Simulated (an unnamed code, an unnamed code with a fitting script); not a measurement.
Planning a run of the unnamed code on PbO (Pca2_1). The input:

```yaml
crystal:
  lattice:
    - [0.0, 0.0, 5.4517]
    - [5.79079, 0.0, 0.0]
    - [0.0, 7.55512, 0.0]
  atoms:
    - { symbol: Pb, position: [0.752484, 0.474081, 0.3255086908] }
    - { symbol: Pb, position: [0.752484, 0.974081, 0.6744913092] }
    - { symbol: Pb, position: [0.252484, 0.525919, 0.6744913092] }
    - { symbol: Pb, position: [0.252484, 0.025919, 0.3255086908] }
    - { symbol: O, position: [0.86705, 0.115667, 0.4089421045] }
    - { symbol: O, position: [0.86705, 0.615667, 0.5910578955] }
    - { symbol: O, position: [0.36705, 0.384333, 0.4089421045] }
    - { symbol: O, position: [0.36705, 0.884333, 0.5910578955] }
kpoints:
  mp_grid: { grid: [2, 2, 2] }
hamiltonian:
  xc: hse06
  pseudopotentials: { kind: paw, source: dft }
  dispersion: d3bj
scf:
  occupations: { method: fixed }
  n_extra_bands: 6
  lower_state_search: "off"
  convergence: { dr2_threshold: 1.0e-09 }
output:
  eigenvalues: true
```

```sh
dft run input.yaml --threads 8 --pin off --max-ram 18432MiB --backend cpu --events-out ev --progress --plain --runs-dir out
```

**Question.** How long will it take on 8 threads of Arm Neoverse V1, shared host, and how much memory?

It took 99 s; on shared hardware allow 49 s to 3.3 min. Peak host memory was 17 GiB. The sizes that set the cost: 15371 plane waves a state, 8 irreducible k points and 18 SCF cycles.

Exact exchange couples every pair of k points and filled bands, so it costs far more than a semilocal run.

[Paths, hosts, dates, memory and timing lines, banners, echoed tables and standing remarks are left out of the program output.]

[Logs are printed without paths, hosts, clocks, repeated set-up lines and the standing remarks that a program may print on its own settings, such as how far it seeks lower states.]

[Runs of the session that timed out or met a known fault of the program may be left out.]

[Hosts, paths, dates, database ids (printed as entryN), source tags and the programs' standing remarks are cut or masked in the printed files.]
